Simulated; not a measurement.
# W_Al in AlN (F-43m), charge 0, part 2 of 2

One charge state (0) of a substitutional impurity in AlN (F-43m), run in a cell of 54 host atoms with 1 Al taken out and 1 W put in.

Plane-wave PAW DFT, r2SCAN; relaxation and single points of a defect supercell.

So far: Starting point; Relaxing the atoms, r2SCAN.

## Step 3: Single point on the relaxed structure

Level of this step: plane-wave PAW DFT, r2SCAN; single point of a neutral defect supercell on the structure relaxed with r2SCAN; PAW set soft_1.

The relaxed structure is kept and the sampling changed to a 2×2×2 shifted mesh. This run also reports how far each state near the gap is spread, and the spin density at the nuclei.

The sampling is now a 2×2×2 shifted mesh.

Contents of q0_M1.point/input.yaml:

```yaml
crystal:
  checkpoint: "../q0_M1.relax.run"
  host: checkpoint
basis:
  ecutwfc: 500
  xc_grid: 2
hamiltonian:
  xc: r2scan
  pseudopotentials: { kind: paw, paw: { folder: soft_1 } }
kpoints:
  mp_grid: { grid: [2, 2, 2], shift: [0.5, 0.5, 0.5] }
magnetization:
  spin_polarized: true
  initial_magnetization: 1
  spin_locking: { lock_magnetization: hard }
scf:
  occupations: { method: fermi_dirac, width: 0.01 }
  max_iter: 100
output:
  forces: true
  eigenvalues: true
  charged_corrections:
    epsilon: 4.64
    static_epsilon: 8.51
    defect_position: [0.333333, 0.666667, 0.666667]
  eigenstates: { localisation: true }
  populations: true
  efg: {}
checkpoint:
  read: "../q0_M1.relax.run"
  write: "../q0_M1.point.run"
  compress: false
  write_wavefunctions: false
  write_every: 100000
```

Started as:

```bash
dft run input.yaml --threads 4 --pin off --max-ram 7536MiB --backend cpu --events-out ev --progress --plain --runs-dir out
```

Numbers of over 12 decimals in the logs are rounded to 6 here.

The log of the run:

```text
[...]
crystal.checkpoint: the structure is that of <dir>, a `relax` run, at its step 9: its result, under r2scan at a charge of 0 e; 54 atoms read, 1 with a starting moment; crystal.structure_sha256 for this input is
W: output.efg is read without spin–orbit coupling, which moves field gradients at and beside such atoms by some per cent and up to a factor of two; PAW files take it under magnetization.noncollinear and magnetization.spin_orbit
[...]
Crystal: 54 atoms, lattice volume = 563.102 Å³
Basis set: ecut = 500 eV, 14331 PW (Γ), exchange–correlation on 144×144×144 points (8 copies of the dense FFT grid, shifted against one another)
Bands: 168, of which v1, the nominal top of the filled ones, is band 114 counted from 1 (113 counted from 0)
Symmetry: 1 space group operations
[...]
k-points: 4 of 8 (time reversal used)
[...]
Stability of the state it starts from, as read at its close in the collinear treatment: not read, because the mixer in use, unlike msr1, does not test its closes by its own steps (another_mixer); its run was given moments
Starting moments: Σ|m| = 1 μB on 1 of 54 sites; this step starts from the density that it was given
[...]
SCF iter  10: F=-34919.047569 eV  HF=-34919.047569 eV  |F-HF|=1.60e-10  |Δ(HF+E_count)|=   4.78e-8  Δρ=1.37e-6 (↑1.29e-6 ↓1.37e-6)  dr2=2.70e-8  dr2_τ=3.33e-10  dr2_m=8.00e-10  M=1.000 μB ∫|m|=2.325 μB  ethr=4.41e-11  ⟨swp⟩=7.1  Hψ=4787  notcnv=0
SCF 1 converged in 10 iterations: F = -34919.047569 eV  dr2 = 2.70e-8
[...]
this state was not tested for a lower state beside it, because the mixer in use, unlike msr1, does not test its closes by its own steps (another_mixer; see scf.mixing.algorithm and scf.lower_state_search)
SCF converged after 10 iterations
Magnetization: 1.0000 μB (114.0000 up, 113.0000 down)
Absolute magnetization: 2.3546 μB (∫|ρ↑−ρ↓|, with the PAW one-centre terms)
[...]
Per-site moments (μB) at R_I (Å): [(-0.000720547, 0.772144), (-0.00121743, 0.777229), (5.495045428237431e-5, 0.779560), [... 51 left out ...]
Free energy (F): -34919.047569 eV
[...]
Internal energy: -34919.047569 eV  (E = F + TS)
E sigma→0 (E₀):  -34919.047569 eV
Fermi energy:    10.560605 (↑ 10.490790, ↓ 10.670962) eV
[...]
--- Forces (eV/Å), atoms counted from 1 ---
  atom   1  Al     0.05072288     0.01832477     0.06132761
  atom   2  N     -0.04386449    -0.03146327    -0.03981874
  [... 10 atoms left out ...]
  atom  13  Al     0.08563610    -0.04929663    -0.02536614
  [... 4 atoms left out ...]
  atom  18  N     -0.05316544    -0.03869187    -0.12085775
  [... 2 atoms left out ...]
  atom  21  Al     0.00993783     0.04605135     0.03191526
  [... 3 atoms left out ...]
  atom  25  Al    -0.05265966     0.09445173    -0.03804741
  [... 4 atoms left out ...]
  atom  30  N     -0.01875797    -0.05317037    -0.11999767
  atom  31  Al     0.06889153     0.06428013     0.06446955
  [... 2 atoms left out ...]
  atom  34  N      0.04266835     0.02157458     0.01172867
  atom  35  W     -0.03131434    -0.00112475     0.16357602
  atom  36  N      0.00908695     0.01239636    -0.00952349
  [... 14 atoms left out ...]
  atom  51  Al     0.04494733     0.01269583     0.03379370
  [... 3 atoms left out ...]
  max |Σ_I F_I| component: 1.36e-2 eV/Å
--- PAW observables at the nuclei: V_zz in 10²¹ V/m², potentials from the cell's mean, atoms counted from 1 ---
  [... 24 lines on atoms farther from the defect left out ...]
  atom  13  Al V_zz =    +0.886249   η = 0.2569   by run symmetry: allowed
            electrostatic potential = -1231.385310 V   contact ρ = 10107.881257 e/Å³   contact ρ_s (e/Å³): all electrons +0.191405, valence +0.188121
  [... 8 lines on atoms farther from the defect left out ...]
  atom  18  N  V_zz =    +0.933695   η = 0.8725   by run symmetry: allowed
[...]
atom  21  Al V_zz =    +0.414481   η = 0.6137   by run symmetry: allowed
[...]
atom  25  Al V_zz =    +0.864328   η = 0.2273   by run symmetry: allowed
[...]
atom  30  N  V_zz =    +0.905906   η = 0.9954   by run symmetry: allowed
[...]
atom  31  Al V_zz =    +0.898362   η = 0.0844   by run symmetry: allowed
[...]
atom  34  N  V_zz =    +1.223086   η = 0.0040   by run symmetry: allowed
[...]
atom  35  W  V_zz =   -22.342131   η = 0.1404   by run symmetry: allowed
[...]
atom  36  N  V_zz =    -0.911469   η = 0.9033   by run symmetry: allowed
[...]
atom  51  Al V_zz =    +0.425586   η = 0.6287   by run symmetry: allowed
[...]
--- Band table (eV; the first three rows and the last of 8) ---
[...]
[... further k-points left out ...]
--- Löwdin populations: 54 sites ---
  site symbol       q [e]    m [muB]
     0     Al      1.8882    -0.0048
     1      N      6.0489    -0.0016
  [... 10 atoms left out ...]
    12     Al      1.9523    -0.0542
  [... 4 atoms left out ...]
    17      N      5.9057     0.0104
  [... 2 atoms left out ...]
    20     Al      1.9098     0.0059
  [... 3 atoms left out ...]
    24     Al      1.9524    -0.0548
  [... 4 atoms left out ...]
    29      N      5.9072     0.0107
    30     Al      1.9533    -0.0557
  [... 2 atoms left out ...]
    33      N      5.9890    -0.0710
    34      W     12.8737     1.3228
    35      N      5.9074     0.0105
  [... 14 atoms left out ...]
    50     Al      1.9095     0.0058
  [... 3 atoms left out ...]
  spilling = 0.008007 (of n_electrons = 227.000000)
```

It took 1.8 min on 4 threads of Arm Neoverse V1, shared host; peak memory 3 GiB.

Under r2SCAN at a 2×2×2 shifted mesh the largest force component on this structure is 0.16 eV/Å, so it isn't at rest in these settings.

States next to the filling edge at the first k-point, on the run's own zero (eigenstates.tsv). The participation number counts the atoms that a state is spread over, of 54; bands count from 0.

| spin | band | energy (eV) | occupation | participation | largest share on | share |
| --- | --- | --- | --- | --- | --- | --- |
| down | 107 | 6.726 | 1.00 | 29.3 | N32 | 0.07 |
| down | 108 | 6.767 | 1.00 | 29.9 | N32 | 0.08 |
| down | 109 | 6.807 | 1.00 | 28.2 | N20 | 0.08 |
| down | 110 | 6.977 | 1.00 | 29.1 | N40 | 0.06 |
| down | 111 | 7.016 | 1.00 | 25.7 | N32 | 0.07 |
| down | 112 | 10.166 | 1.00 | 8.8 | W35 | 0.28 |
| down | 113 | 11.397 | 0.00 | 5.6 | W35 | 0.40 |
| down | 114 | 11.473 | 0.00 | 5.5 | W35 | 0.40 |
| down | 115 | 11.797 | 0.00 | 5.5 | W35 | 0.40 |
| down | 116 | 11.987 | 0.00 | 5.2 | W35 | 0.41 |
| down | 117 | 12.317 | 0.00 | 46.9 | Al11 | 0.04 |
| up | 108 | 6.761 | 1.00 | 30.5 | N32 | 0.08 |
| up | 109 | 6.805 | 1.00 | 26.8 | N20 | 0.09 |
| up | 110 | 6.977 | 1.00 | 29.1 | N40 | 0.06 |
| up | 111 | 7.015 | 1.00 | 25.3 | N32 | 0.07 |
| up | 112 | 9.822 | 1.00 | 2.9 | W35 | 0.57 |
| up | 113 | 9.839 | 1.00 | 2.9 | W35 | 0.58 |
| up | 114 | 11.313 | 0.00 | 8.1 | W35 | 0.32 |
| up | 115 | 11.456 | 0.00 | 8.1 | W35 | 0.32 |
| up | 116 | 11.519 | 0.00 | 6.7 | W35 | 0.35 |
| up | 117 | 12.275 | 0.00 | 47.6 | Al11 | 0.04 |
| up | 118 | 12.486 | 0.00 | 46.4 | W35 | 0.05 |

Under r2SCAN at the first k-point of a 2×2×2 shifted mesh, the highest filled state is spin down, spread over 9 of 54 atoms, and the lowest empty one, 1.15 eV above it, is spin up, spread over 8 of 54 atoms.

Valence electrons by atom (Löwdin), nearest atoms first, with the excess over far atoms of the same element, which can also hold differences between inequivalent host sites (the log counts sites from 0):

| atom | distance from the centre (Å) | electrons | excess |
| --- | --- | --- | --- |
| W35 | 0.22 | 12.874 | - |
| N34 | 1.97 | 5.989 | -0.061 |
| N36 | 2.02 | 5.907 | -0.143 |
| N18 | 2.03 | 5.906 | -0.145 |
| N30 | 2.03 | 5.907 | -0.143 |
| Al31 | 3.07 | 1.953 | 0.065 |
| Al25 | 3.08 | 1.952 | 0.064 |
| Al13 | 3.08 | 1.952 | 0.064 |

The largest moments in the atoms' spheres: W35 0.61, N34 -0.03, N8 -0.02, N14 -0.02, N26 -0.02, N36 0.01 μB.

From the caveats of place-levels on the r2SCAN run of this state at a 2×2×2 shifted mesh, each cut to its opening words:

- charge 0 (1 μB): its alignment with the host at atomic sites is doubtful: the mean over the far sites moves by +0.0651 eV from their farther parts to their nearer, more than [...]
- charge 0 (1 μB): flagged: stability check not made

## Step 4: Summary of results

* charge: 0
* total moment: 1.00 μB, locked in the input
* energy over the lowest state of this charge, uncorrected: 0.22 eV
* energy gained in the first finished relaxation of this state as set up: 2.80 eV, from the randomly displaced start
* largest displacement from the ideal sites: 0.22 Å
* neighbours of W35: N 1.97, N 1.97, N 1.97, N 2.19, Al 2.90, Al 2.90, Al 2.90 Å
* move of W35 off its site: 0.22 Å
* highest filled state at the first k-point: spin down, spread over 9 of 54 atoms
* lowest empty state at the first k-point: 1.15 eV above it, spin up, spread over 8 of 54 atoms

What this shows: At charge 0 the cell relaxes by 2.80 eV from its start (a figure that depends in part on that start) in its first finished relaxation; after the last one (r2SCAN) atoms stand up to 0.22 Å from the ideal sites; at the first k-point the highest filled state is spread over 9 of 54 atoms and the lowest empty one lies 1.15 eV above it. place-levels (r2SCAN) holds charge 0 at 3 μB (lowest) and 1 μB (0.22 eV over the lowest), and puts (+1/0) at 3.14 eV and (0/−1) at 4.00 eV above the valence top, with a gap of 3.92 eV. Another run of this charge, with another spin or start, lies 0.22 eV lower under r2SCAN at a 2×2×2 shifted mesh, so this is not the ground state. The energy fell by 2.803 eV from the randomly displaced start; against the sites as typed, W35 ends farthest off, by 0.22 Å, once the mean shift is taken out. Keep in mind: r2SCAN makes the gap too small and tends to spread out bound carriers; spin–orbit coupling, which can matter with heavy atoms, is left out; force components of up to 0.16 eV/Å remain in a run at the final settings.

[Logs are printed without paths, hosts, clocks, repeated set-up lines and the standing remarks that a program may print on its own settings, such as how far it seeks lower states.]

[Hosts, paths, dates, database ids (printed as entryN), source tags and the programs' standing remarks are cut or masked in the printed files.]

[A defect's name tells the site on which it was built; relaxed atoms can leave that site.]

[For some hosts the program warned that the k-mesh of the response run may be too coarse for force constants and the static dielectric constant; such warnings are not shown here.]
